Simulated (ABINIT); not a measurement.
# BeTe (F-43m): a self-consistent loop beyond G0W0, cycle by cycle, part 3 of 3

How far does self-consistency move the gap of BeTe (F-43m)?

ABINIT 10.8.3; LDA and many-body steps on it, plane waves. Known limits of the many-body steps: not at the basis limit; exchange with frozen shells missing; no spin-orbit coupling; coarse k mesh.

So far. Step 11 (QSGW, cycle 3): Against the cycle before, the gap moves by +0.118 eV.

The database entry behind the starting cell differs from later determinations by our own check (an axis about 1.5 % short against later determinations), so it need not match the best structure at ambient conditions.

## 14. QSGW, cycle 4

This step: QSGW on LDA, plane waves, norm-conserving pseudopotentials.

Input file run.abi:

```
acell 3*1.0 Angstrom
rprim 
  0.000000000000 2.770000000000 2.770000000000
  2.770000000000 0.000000000000 2.770000000000
  2.770000000000 2.770000000000 -0.000000000000
ntypat 2
znucl 4 52
natom 2
typat 1 2
xred 
  0.000000000000 0.000000000000 0.000000000000
  0.250000000000 0.250000000000 0.250000000000
pp_dirpath "pseudos"
pseudos "Be.upf, Te.upf"
ecut 38
ngkpt 4 4 4
nshiftk 1
shiftk 0 0 0
kptopt 1
chksymbreak 0
istwfk *1
occopt 1
irdwfk 1
optdriver 4
nband 27
gwcalctyp 28
ecutsigx 38
symsigma 0
nkptgw 8
kptgw 
  0.0000000000 0.0000000000 0.0000000000
  0.2500000000 0.0000000000 0.0000000000
  0.5000000000 0.0000000000 0.0000000000
  0.2500000000 0.2500000000 0.0000000000
  0.5000000000 0.2500000000 0.0000000000
  -0.2500000000 0.2500000000 0.0000000000
  0.5000000000 0.5000000000 0.0000000000
  -0.2500000000 0.5000000000 0.2500000000
bdgw 
  1 20
  1 20
  1 20
  1 20
  1 20
  1 20
  1 20
  1 20
ecuteps 3.2
irdscr 1
ppmodel 1
irdqps 1
rhoqpmix 0.3
indata_prefix "in"
outdata_prefix "out"
tmpdata_prefix "tmp"
```

On the command line:

```bash
OMP_NUM_THREADS=1 mpirun -n 4 abinit run.abi > log
```

Numbers of over 12 decimals in the logs are rounded to 6 here.

The log of the run:

```text
.Version 10.8.3 of ABINIT. v10.8.2 released Aug 2026.

 Symmetries : space group F-4 3 m (#216); Bravais cF (face-center cubic)
[... echo of the input left out ...]
== DATASET  1 ==================================================================
-   mpi_nproc: 4, omp_nthreads: 1 (-1 if OMP is not activated)

--- !DatasetInfo
iteration_state: {dtset: 1, }
dimensions: {natom: 2, nkpt: 8, mband: 27, nsppol: 1, nspinor: 1, nspden: 1, mpw: 3250, }
cutoff_energies: {ecut:  38.0, pawecutdg:  -1.0, }
[...]
.  kptgw no:  3; Maximum DeltaE = (  -0.422   0.510) for band index:  6
[...]
.  kptgw no:  7; Maximum DeltaE = (  -0.216   0.633) for band index:  5
.  kptgw no:  8; Maximum DeltaE = (  -0.157   0.546) for band index:  6

== END DATASET(S) ==============================================================
================================================================================

 -outvars: echo values of variables after computation  --------
           etotal      0.0000000000E+00
            nband          27
             nkpt           8
          spgroup         216
 [... the other variables as echoed above ...]

 Calculation completed.
```

Run time: 62 s. Hardware: 4 MPI ranks of Arm Neoverse V1, shared host; peak memory 1.4 GiB.

Numbers from this step:

```
quasiparticle gap on the mesh                         : 3.793 eV
gap of the density functional on the mesh             : 1.775 eV
k of the valence top                                  : 0, 0, 0
k of the conduction bottom                            : 0.5, 0.5, 0
least direct quasiparticle gap on the computed points : 6.095 eV
```

Against the cycle before, the gap moves by −0.017 eV.

## 15. Screening, 4×4×4 mesh, 27 bands, screening to 87.1 eV

This step: RPA screening on LDA, plane waves, norm-conserving pseudopotentials.

Input file run.abi:

```
acell 3*1.0 Angstrom
rprim 
  0.000000000000 2.770000000000 2.770000000000
  2.770000000000 0.000000000000 2.770000000000
  2.770000000000 2.770000000000 -0.000000000000
ntypat 2
znucl 4 52
natom 2
typat 1 2
xred 
  0.000000000000 0.000000000000 0.000000000000
  0.250000000000 0.250000000000 0.250000000000
pp_dirpath "pseudos"
pseudos "Be.upf, Te.upf"
ecut 38
ngkpt 4 4 4
nshiftk 1
shiftk 0 0 0
kptopt 1
chksymbreak 0
istwfk *1
occopt 1
irdwfk 1
optdriver 3
nband 27
ecuteps 3.2
inclvkb 2
awtr 1
symchi 1
gwcalctyp 28
mbpt_sciss 2.315 eV
nqptdm 1
qptdm 
  0 0 0
indata_prefix "in"
outdata_prefix "out"
tmpdata_prefix "tmp"
```

The log of the run:

```text
.Version 10.8.3 of ABINIT. v10.8.2 released Aug 2026.

 Symmetries : space group F-4 3 m (#216); Bravais cF (face-center cubic)
[... echo of the input left out ...]
== DATASET  1 ==================================================================
-   mpi_nproc: 4, omp_nthreads: 1 (-1 if OMP is not activated)

--- !DatasetInfo
iteration_state: {dtset: 1, }
dimensions: {natom: 2, nkpt: 8, mband: 27, nsppol: 1, nspinor: 1, nspden: 1, mpw: 3250, }
cutoff_energies: {ecut:  38.0, pawecutdg:  -1.0, }
[...]
[... chi0 elements left out ...]
 For q-point:  0.000010 0.000020 0.000030
  dielectric constant =   6.8110
  dielectric constant without local fields =   7.5312

  Average fulfillment of the sum rule on Im[epsilon] for q-point    1 :     31.63  [%]
[... wings left out ...]
== END DATASET(S) ==============================================================
================================================================================

 -outvars: echo values of variables after computation  --------
           etotal      0.0000000000E+00
            nband          27
             nkpt           8
          spgroup         216
 [... the other variables as echoed above ...]

 Calculation completed.
```

Run time: 2.6 s. Hardware: 4 MPI ranks; peak memory 0.12 GiB; 10 s of CPU time.

This step gave:

```yaml
eps_infinity_with_local_fields_on_this_mesh_along_the_program_s_q_direction: 6.811
the_same_without_local_fields: 7.531
plasma_frequency: 25.47 eV
plane_waves_in_the_screening_matrix: 65
```

This screening uses the functional's bands under a rigid shift, the mean opening of the cycle before.

## 16. Screening, 4×4×4 mesh, 27 bands, screening to 87.1 eV

This step: RPA screening on LDA from quasiparticle energies and orbitals, plane waves, norm-conserving pseudopotentials.

Edit run.abi of step 15 so:

```diff
@@ -29,7 +29,13 @@
 symchi 1
+irdqps 1
 gwcalctyp 28
-mbpt_sciss 2.315 eV
-nqptdm 1
+nqptdm 7
 qptdm 
-  0 0 0
+  0.2500000000 0.0000000000 0.0000000000
+  0.5000000000 0.0000000000 0.0000000000
+  0.2500000000 0.2500000000 0.0000000000
+  0.5000000000 0.2500000000 0.0000000000
+  -0.2500000000 0.2500000000 0.0000000000
+  0.5000000000 0.5000000000 0.0000000000
+  -0.2500000000 0.5000000000 0.2500000000
 indata_prefix "in"
```

Input file mrgscr.stdin:

```
2
merged
q0_SCR
out_SCR
1
```

On the command line:

```bash
OMP_NUM_THREADS=1 mpirun -n 4 abinit run.abi > log; mrgscr < mrgscr.stdin
```

The log of the run:

```text
.Version 10.8.3 of ABINIT. v10.8.2 released Aug 2026.

 Symmetries : space group F-4 3 m (#216); Bravais cF (face-center cubic)
[... echo of the input left out ...]
== DATASET  1 ==================================================================
-   mpi_nproc: 4, omp_nthreads: 1 (-1 if OMP is not activated)

--- !DatasetInfo
iteration_state: {dtset: 1, }
dimensions: {natom: 2, nkpt: 8, mband: 27, nsppol: 1, nspinor: 1, nspden: 1, mpw: 3250, }
cutoff_energies: {ecut:  38.0, pawecutdg:  -1.0, }
[...]
q-point number  1        q = ( 0.250000, 0.000000, 0.000000) [r.l.u.]
--------------------------------------------------------------------------------
[... chi0 elements left out ...]
  Average fulfillment of the sum rule on Im[epsilon] for q-point    2 :     59.01  [%]

--------------------------------------------------------------------------------
  q-point number  2        q = ( 0.500000, 0.000000, 0.000000) [r.l.u.]
--------------------------------------------------------------------------------
[... chi0 elements left out ...]
  Average fulfillment of the sum rule on Im[epsilon] for q-point    3 :     48.62  [%]

 [... 5 further q-points ...]
```

It took 4.6 s on 4 MPI ranks; peak memory 0.43 GiB; 18 s of CPU time.

This step gave:

| Quantity | Value |
| --- | --- |
| plasma frequency | 25.47 eV |
| plane waves in the screening matrix | 65 |

This screening reads the quasiparticle levels of the cycle before.

## 17. QSGW, cycle 5

This step: QSGW on LDA, plane waves, norm-conserving pseudopotentials.

Edit run.abi of step 16 so:

```diff
@@ -23,12 +23,10 @@
 irdwfk 1
-optdriver 3
+optdriver 4
 nband 27
-ecuteps 3.2
-inclvkb 2
-awtr 1
-symchi 1
-irdqps 1
 gwcalctyp 28
-nqptdm 7
-qptdm 
+ecutsigx 38
+symsigma 0
+nkptgw 8
+kptgw 
+  0.0000000000 0.0000000000 0.0000000000
   0.2500000000 0.0000000000 0.0000000000
@@ -40,2 +38,16 @@
   -0.2500000000 0.5000000000 0.2500000000
+bdgw 
+  1 20
+  1 20
+  1 20
+  1 20
+  1 20
+  1 20
+  1 20
+  1 20
+ecuteps 3.2
+irdscr 1
+ppmodel 1
+irdqps 1
+rhoqpmix 0.3
 indata_prefix "in"
```

On the command line:

```bash
OMP_NUM_THREADS=1 mpirun -n 4 abinit run.abi > log
```

The log of the run:

```text
.Version 10.8.3 of ABINIT. v10.8.2 released Aug 2026.

 Symmetries : space group F-4 3 m (#216); Bravais cF (face-center cubic)
[... echo of the input left out ...]
== DATASET  1 ==================================================================
-   mpi_nproc: 4, omp_nthreads: 1 (-1 if OMP is not activated)

--- !DatasetInfo
iteration_state: {dtset: 1, }
dimensions: {natom: 2, nkpt: 8, mband: 27, nsppol: 1, nspinor: 1, nspden: 1, mpw: 3250, }
cutoff_energies: {ecut:  38.0, pawecutdg:  -1.0, }
[...]
.  kptgw no:  3; Maximum DeltaE = (  -0.327   0.767) for band index:  4
[...]
.  kptgw no:  7; Maximum DeltaE = (  -0.184   0.585) for band index:  2
.  kptgw no:  8; Maximum DeltaE = (  -0.074   0.668) for band index:  3

== END DATASET(S) ==============================================================
================================================================================

 -outvars: echo values of variables after computation  --------
           etotal      0.0000000000E+00
            nband          27
             nkpt           8
          spgroup         216
 [... the other variables as echoed above ...]

 Calculation completed.
```

Elapsed: 61 s, on 4 MPI ranks; peak memory 1.4 GiB; 4.1 min of CPU time.

This step gave:

* quasiparticle gap on the mesh: 3.795 eV
* gap of the density functional on the mesh: 1.775 eV
* k of the valence top: 0, 0, 0
* k of the conduction bottom: 0.5, 0.5, 0
* least direct quasiparticle gap on the computed points: 6.048 eV

Against the cycle before, the gap moves by +0.002 eV.

## 18. Side by side

Times are wall times on 4 MPI ranks of Arm Neoverse V1, shared host, good to a factor of about two. A run's time includes the screening step that it read.

| run | mesh | bands | screening cutoff (eV) | DFT gap (eV) | gap on the mesh (eV) | direct (eV) | ε∞ used | time |
| --- | --- | --- | --- | --- | --- | --- | --- | --- |
| G0W0 | 4×4×4 | 27 | 87.1 | 1.775 | 3.011 | 5.196 | 9.28 | 8 s |
| QSGW, cycle 1 | 4×4×4 | 27 | 87.1 | 1.775 | 3.323 | 5.643 | 9.28 | 68 s |
| QSGW, cycle 2 | 4×4×4 | 27 | 87.1 | 1.775 | 3.692 | 6.025 | 7.18 | 69 s |
| QSGW, cycle 3 | 4×4×4 | 27 | 87.1 | 1.775 | 3.810 | 6.116 | 6.89 | 69 s |
| QSGW, cycle 4 | 4×4×4 | 27 | 87.1 | 1.775 | 3.793 | 6.095 | 6.81 | 70 s |
| QSGW, cycle 5 | 4×4×4 | 27 | 87.1 | 1.775 | 3.795 | 6.048 | 6.81 | 68 s |

## 19. Results

```yaml
g0w0: 3.011 eV
qsgw_cycle_1: 3.323 eV
qsgw_cycle_2: 3.692 eV
qsgw_cycle_3: 3.810 eV
qsgw_cycle_4: 3.793 eV
qsgw_cycle_5: 3.795 eV
known_limits: not at the basis limit; exchange with frozen shells missing; no spin-orbit coupling; coarse k mesh
```

In words: Only the bands that the input lists are updated; the others, empty or deep, keep the functional's energies or take a rigid shift. QSGW ends at 3.79 eV, +0.78 eV from G0W0, after 5 cycles that took 5.6 min beside the first screening; the last moved the gap by 0.002 eV. Bands and cutoff are finite, so the gap is not at the basis limit. The miss can reach some tenths of an eV and take either sign; the mesh is an error of its own. The 4×4×4 mesh is coarse for this cell, which bears on the long-range parts of exchange and screening. The norm-conserving file of at least one element keeps a d shell over frozen s and p shells of the same row. Exchange with those shells is missing from the self-energy, an error of 0.3 to 0.9 eV in cases checked, whose sign depends on which edge lies on those atoms. In the updated screening the q = 0 part is built from Kohn-Sham bands under a rigid shift, the other q from the quasiparticle levels. The many-body steps are scalar-relativistic: spin-orbit coupling is not in them.

[Paths, hosts, dates, memory and timing lines, banners, echoed tables and standing remarks are left out of the program output.]

[Logs are printed without paths, hosts, clocks, repeated set-up lines and the standing remarks that a program may print on its own settings, such as how far it seeks lower states.]

[Runs of the session that timed out or met a known fault of the program may be left out.]

[Hosts, paths, dates, database ids (printed as entryN), source tags and the programs' standing remarks are cut or masked in the printed files.]

[G0W0 gaps are taken among the corrected bands and points alone; a level outside them can change the order at an edge.]

[Where the unnamed code stands beside ABINIT at settings called matched, ABINIT's density can come from a denser mesh and the files from another edition; pairs whose starting gaps differed by over 0.03 eV were left out, so agreement reads better than it is.]
